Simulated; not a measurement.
# Bands, cutoff and cost in G0W0 for LiMgN (Pnma), part 2 of 2

Wanted: a G0W0 gap for LiMgN (Pnma) that is converged in bands and cutoff, or an estimate of the limit.

G0W0 on LDA, plane waves, PAW. Known limits of the many-body steps: not at the basis limit; coarse k mesh.

So far. Step 4 (690 empty bands, screening to 180 eV): Against the run with 2×4×4 mesh, 320 empty bands, screening to 108 eV, the gap moves by +0.20 eV.

## Step 5: Changing the k mesh: 2×4×2 mesh, 320 empty bands, screening to 108 eV

Only the mesh changes. It samples the long-range screening, which converges on its own terms. Bands and cutoff differ from the step before, so it is read against an earlier run that matches them.

input.yaml reads:

```yaml
crystal:
  lattice:
    - [7.1586, 0.0, 0.0]
    - [0.0, 3.50691, 0.0]
    - [0.0, 0.0, 5.01424]
  atoms:
    - { symbol: Li, position: [0.0948, 0.25, 0.5281] }
    - { symbol: Li, position: [0.4052, 0.75, 0.0281] }
    - { symbol: Li, position: [0.5948, 0.25, 0.9719] }
    - { symbol: Li, position: [0.9052, 0.75, 0.4719] }
    - { symbol: Mg, position: [0.1442, 0.25, 0.0203] }
    - { symbol: Mg, position: [0.3558, 0.75, 0.5203] }
    - { symbol: Mg, position: [0.6442, 0.25, 0.4797] }
    - { symbol: Mg, position: [0.8558, 0.75, 0.9797] }
    - { symbol: "N", position: [0.3792, 0.25, 0.269] }
    - { symbol: "N", position: [0.1208, 0.75, 0.769] }
    - { symbol: "N", position: [0.8792, 0.25, 0.231] }
    - { symbol: "N", position: [0.6208, 0.75, 0.731] }
kpoints:
  mp_grid: { grid: [2, 4, 2] }
hamiltonian:
  xc: lda
scf:
  occupations: { method: fixed }
gw:
  n_empty_bands: 320
  ecut_chi: 108
  qp_bands: [v4, c4]
  qp_kpoints: band_edges
  screening: { model: contour_deformation }
```

On the command line:

```bash
> dft run input.yaml --threads 3 --pin off --max-ram 92160MiB --backend cuda --events-out ev --progress --plain --runs-dir out --devices 1 --max-vram 13GiB
```

Numbers of over 12 decimals in the logs are rounded to 6 here.

The log of the run:

```text
GPUs: using 1 of 1 available (devices: 1).
[...]
GPU FFT provider: cuFFT
GPU libraries: cuBLAS 13.8.2, cuFFT 12.4.0, cuSOLVER 12.3.4
Crystal: 12 atoms, lattice volume = 125.880 Å³
Basis set: ecut = 420 eV, 2469 PW (Γ)
Bands: 48, of which v1, the nominal top of the filled ones, is band 36 counted from 1 (35 counted from 0)
Symmetry: 8 space group operations
[...]
k-points: 12 of 16
[...]
0    40     11.3614    -6.5985    -4.4974   -11.8538  0.7479    12.1332    12.1194  root
[...]
11    37     11.0327    -6.3549    -4.3040   -11.3918  0.7613    11.7792    11.7656  root
    11    38     11.0327    -6.3549    -4.3040   -11.3918  0.7613    11.7792    11.7656  root
    11    39     11.0327    -6.3549    -4.3040   -11.3918  0.7613    11.7792    11.7656  root
    11    40     11.0327    -6.3549    -4.3040   -11.3918  0.7613    11.7792    11.7656  root
[key lines of the parts left out:]
SCF converged after 7 iterations
Free energy (F): -9917.719906 eV
Fermi energy:    5.728857 eV
```

Run time: 14 s. Hardware: 1 × NVIDIA H100 80GB HBM3 (shared by 6 runs) with 3 threads of AMD EPYC 7R13 (Zen 3), shared host; peak memory 1.4 GiB.

This step gave:

```
bands summed                                 : 356
RPA ε∞ on this mesh (eigenvalues)            : 5.173, 5.306, 5.670
plane waves in the screening matrix          : 313
G0W0 gap on the mesh                         : 3.302 eV
k of the valence top                         : 0, 0, 0
k of the conduction bottom                   : 0, 0, 0
starting gap on the mesh                     : 2.341 eV
least direct G0W0 gap on the computed points : 3.302 eV
```

Against the run with 2×4×4 mesh, 320 empty bands, screening to 108 eV, the gap moves by −0.04 eV.

## Step 6: Changing the frequency model: 2×4×4 mesh, 690 empty bands, screening to 180 eV, plasmon pole

A plasmon pole stands in for the full frequency dependence of the screening; this run shows what that costs in accuracy. Bands and cutoff differ from the step before, so it is read against an earlier run that matches them.

input.yaml, as its differences from that of step 5:

```diff
@@ -19,3 +19,3 @@
 kpoints:
-  mp_grid: { grid: [2, 4, 2] }
+  mp_grid: { grid: [2, 4, 4] }
 hamiltonian:
@@ -25,6 +25,6 @@
 gw:
-  n_empty_bands: 320
-  ecut_chi: 108
+  n_empty_bands: 690
+  ecut_chi: 180.0
   qp_bands: [v4, c4]
   qp_kpoints: band_edges
-  screening: { model: contour_deformation }
+  screening: { model: godby_needs }
```

The log of the run:

```text
GPUs: using 1 of 1 available (devices: 1).
[...]
GPU FFT provider: cuFFT
GPU libraries: cuBLAS 13.8.2, cuFFT 12.4.0, cuSOLVER 12.3.4
Crystal: 12 atoms, lattice volume = 125.880 Å³
Basis set: ecut = 420 eV, 2469 PW (Γ)
Bands: 48, of which v1, the nominal top of the filled ones, is band 36 counted from 1 (35 counted from 0)
Symmetry: 8 space group operations
[...]
k-points: 18 of 32
[...]
0    40     11.3609    -6.6450    -4.4675   -11.8551  0.7942    12.1083    12.1035  root
[...]
15    37      9.4946    -6.0841    -3.9255   -10.5963  0.8101    10.0835    10.0813  root
    15    38      9.4946    -6.0841    -3.9255   -10.5963  0.8101    10.0835    10.0813  root
    15    39      9.4946    -6.0841    -3.9255   -10.5963  0.8101    10.0835    10.0813  root
    15    40      9.4946    -6.0841    -3.9255   -10.5963  0.8101    10.0835    10.0813  root
[key lines of the parts left out:]
SCF converged after 7 iterations
Free energy (F): -9917.724787 eV
Fermi energy:    5.729095 eV
```

It took 90 s on 1 × NVIDIA H100 80GB HBM3 (shared by 6 runs) with 3 threads; peak memory 4.1 GiB.

This step gave:

```yaml
bands_summed: 726
plasmon_pole_fit_frequency: 28.08 eV
rpa_eps_infinity_on_this_mesh_eigenvalues: 4.832, 5.037, 5.364
plane_waves_in_the_screening_matrix: 699
g0w0_gap_on_the_mesh: 3.465 eV
k_of_the_valence_top: 0, 0, 0
k_of_the_conduction_bottom: 0, 0, 0
starting_gap_on_the_mesh: 2.341 eV
least_direct_g0w0_gap_on_the_computed_points: 3.465 eV
```

Against the run with 2×4×4 mesh, 690 empty bands, screening to 180 eV, the gap moves by −0.08 eV.

## Step 7: Changing the files and raising the bands: 2×4×4 mesh, 1023 empty bands, screening to 234 eV, hard PAW files

Other atomic data (hard PAW) test the pseudisation: the cutoff goes from 420 to 870 eV, with the same valence electrons. Bands and screening cutoff change too, so the step is no clean test of the files.

input.yaml, as its differences from that of step 6:

```diff
@@ -22,2 +22,3 @@
   xc: lda
+  pseudopotentials: { kind: paw, source: dft }
 scf:
@@ -25,6 +26,6 @@
 gw:
-  n_empty_bands: 690
-  ecut_chi: 180.0
+  n_empty_bands: 1023
+  ecut_chi: 234.0
   qp_bands: [v4, c4]
   qp_kpoints: band_edges
-  screening: { model: godby_needs }
+  screening: { model: contour_deformation }
```

The log of the run:

```text
GPUs: using 1 of 1 available (devices: 1).
[...]
GPU FFT provider: cuFFT
GPU libraries: cuBLAS 13.8.2, cuFFT 12.4.0, cuSOLVER 12.3.4
Crystal: 12 atoms, lattice volume = 125.880 Å³
Basis set: ecut = 870 eV, 7339 PW (Γ)
Bands: 48, of which v1, the nominal top of the filled ones, is band 36 counted from 1 (35 counted from 0)
Symmetry: 8 space group operations
[...]
k-points: 18 of 32
[...]
0    40     11.2711    -6.6458    -4.6181   -11.8546  0.7551    11.8701    11.8618  root
[...]
15    37      9.4039    -6.0881    -3.9878   -10.6002  0.7850     9.9323     9.9281  root
    15    38      9.4039    -6.0881    -3.9878   -10.6002  0.7850     9.9323     9.9281  root
    15    39      9.4039    -6.0881    -3.9878   -10.6002  0.7850     9.9323     9.9281  root
    15    40      9.4039    -6.0881    -3.9878   -10.6002  0.7850     9.9323     9.9281  root
[key lines of the parts left out:]
SCF converged after 8 iterations
Free energy (F): -9917.878834 eV
Fermi energy:    5.638799 eV
```

Elapsed: 2.6 min, on 1 × NVIDIA H100 80GB HBM3 (shared by 6 runs) with 3 threads; peak memory 6.3 GiB; 5.1 min of CPU time.

Numbers from this step:

```
bands summed                                 : 1059
RPA ε∞ on this mesh (eigenvalues)            : 4.830, 5.035, 5.360
plane waves in the screening matrix          : 1025
G0W0 gap on the mesh                         : 3.640 eV
k of the valence top                         : 0, 0, 0
k of the conduction bottom                   : 0, 0, 0
starting gap on the mesh                     : 2.339 eV
least direct G0W0 gap on the computed points : 3.640 eV
```

Against the run with 2×4×4 mesh, 690 empty bands, screening to 180 eV, the gap moves by +0.09 eV.

## Step 8: Side by side

Times are wall times on 1 × NVIDIA H100 80GB HBM3 (shared by 6 runs) with 3 threads of AMD EPYC 7R13 (Zen 3), shared host, good to a factor of about two.

```
 mesh        files            frequency  bands summed  cutoff (eV)  start (eV)  G0W0 (eV)     time  host memory (GiB)
2×4×4  default PAW  contour deformation           149           54       2.341      3.070     18 s                1.2
2×4×4  default PAW  contour deformation           356          108       2.341      3.346     21 s                1.6
2×4×4  default PAW  contour deformation           726          180       2.341      3.547     75 s                2.9
2×4×2  default PAW  contour deformation           356          108       2.341      3.302     14 s                1.4
2×4×4  default PAW         plasmon pole           726          180       2.341      3.465     90 s                4.1
2×4×4     hard PAW  contour deformation          1059          234       2.339      3.640  2.6 min                6.3
```

How the two edges are built up, in eV (the quasiparticle level is the starting level plus Σx plus Σc less Vxc):

```
      run               edge  start      Σx     Σc     Vxc     Z    QP
149 bands        valence top   5.73  -20.33   3.53  -16.75  0.74  5.68
149 bands  conduction bottom   8.07   -5.02  -3.55   -9.25  0.80  8.75
356 bands        valence top   5.73  -20.33   3.12  -16.75  0.74  5.27
356 bands  conduction bottom   8.07   -5.02  -3.69   -9.25  0.80  8.61
726 bands        valence top   5.73  -20.33   2.87  -16.75  0.73  5.02
726 bands  conduction bottom   8.07   -5.02  -3.73   -9.25  0.80  8.57
```

## Step 9: Summary of results

| Property | Result |
| --- | --- |
| 149 bands, 54 eV | 3.070 eV |
| 356 bands, 108 eV | 3.346 eV |
| 726 bands, 180 eV | 3.547 eV |
| estimated limit in bands and cutoff | 3.74 eV |
| mesh and start | 2×4×4, LDA |

What this shows: A line in one over the bands through the two highest rungs gives 3.74 eV, +0.19 eV from the top rung; the pair below gives 3.54 eV, so the estimate is still climbing. The rungs stand 0.67 eV (149 bands), 0.39 eV (356 bands) and 0.19 eV (726 bands) from it. From 149 to 726 bands the gap moves by +0.48 eV while the time grows 4.2-fold. Σc changes by −0.65 eV at the valence top and −0.18 eV at the conduction bottom, so the valence edge carries most of the change. On the 2×4×2 mesh in place of 2×4×4 the gap differs by −0.04 eV, of which +0.0005 eV is already in the start. The plasmon-pole model gives −0.08 eV against contour deformation, 7 % of the correction, and saved no time in this program. With hard PAW files and 1059 bands the gap is 3.64 eV; the line for the default PAW files gives 3.61 eV at that count, a difference of +0.03 eV that holds the line's own error too. The 2×4×4 mesh is coarse for this cell (its supercell is 14 Å along the shortest edge). The RPA ε∞ on it, from the LDA start, is 4.83, 5.04 and 5.36; such meshes misread the long-range screening, most where the gap is narrow.

[Paths, hosts, dates, memory and timing lines, banners, echoed tables and standing remarks are left out of the program output.]

[Logs are printed without paths, hosts, clocks, repeated set-up lines and the standing remarks that a program may print on its own settings, such as how far it seeks lower states.]

[Runs of the session that timed out or met a known fault of the program may be left out.]

[Cells called generated may have been cut or substituted from an entry of the Crystallography Open Database or the Materials Project.]

[Hosts, paths, dates, database ids (printed as entryN), source tags and the programs' standing remarks are cut or masked in the printed files.]
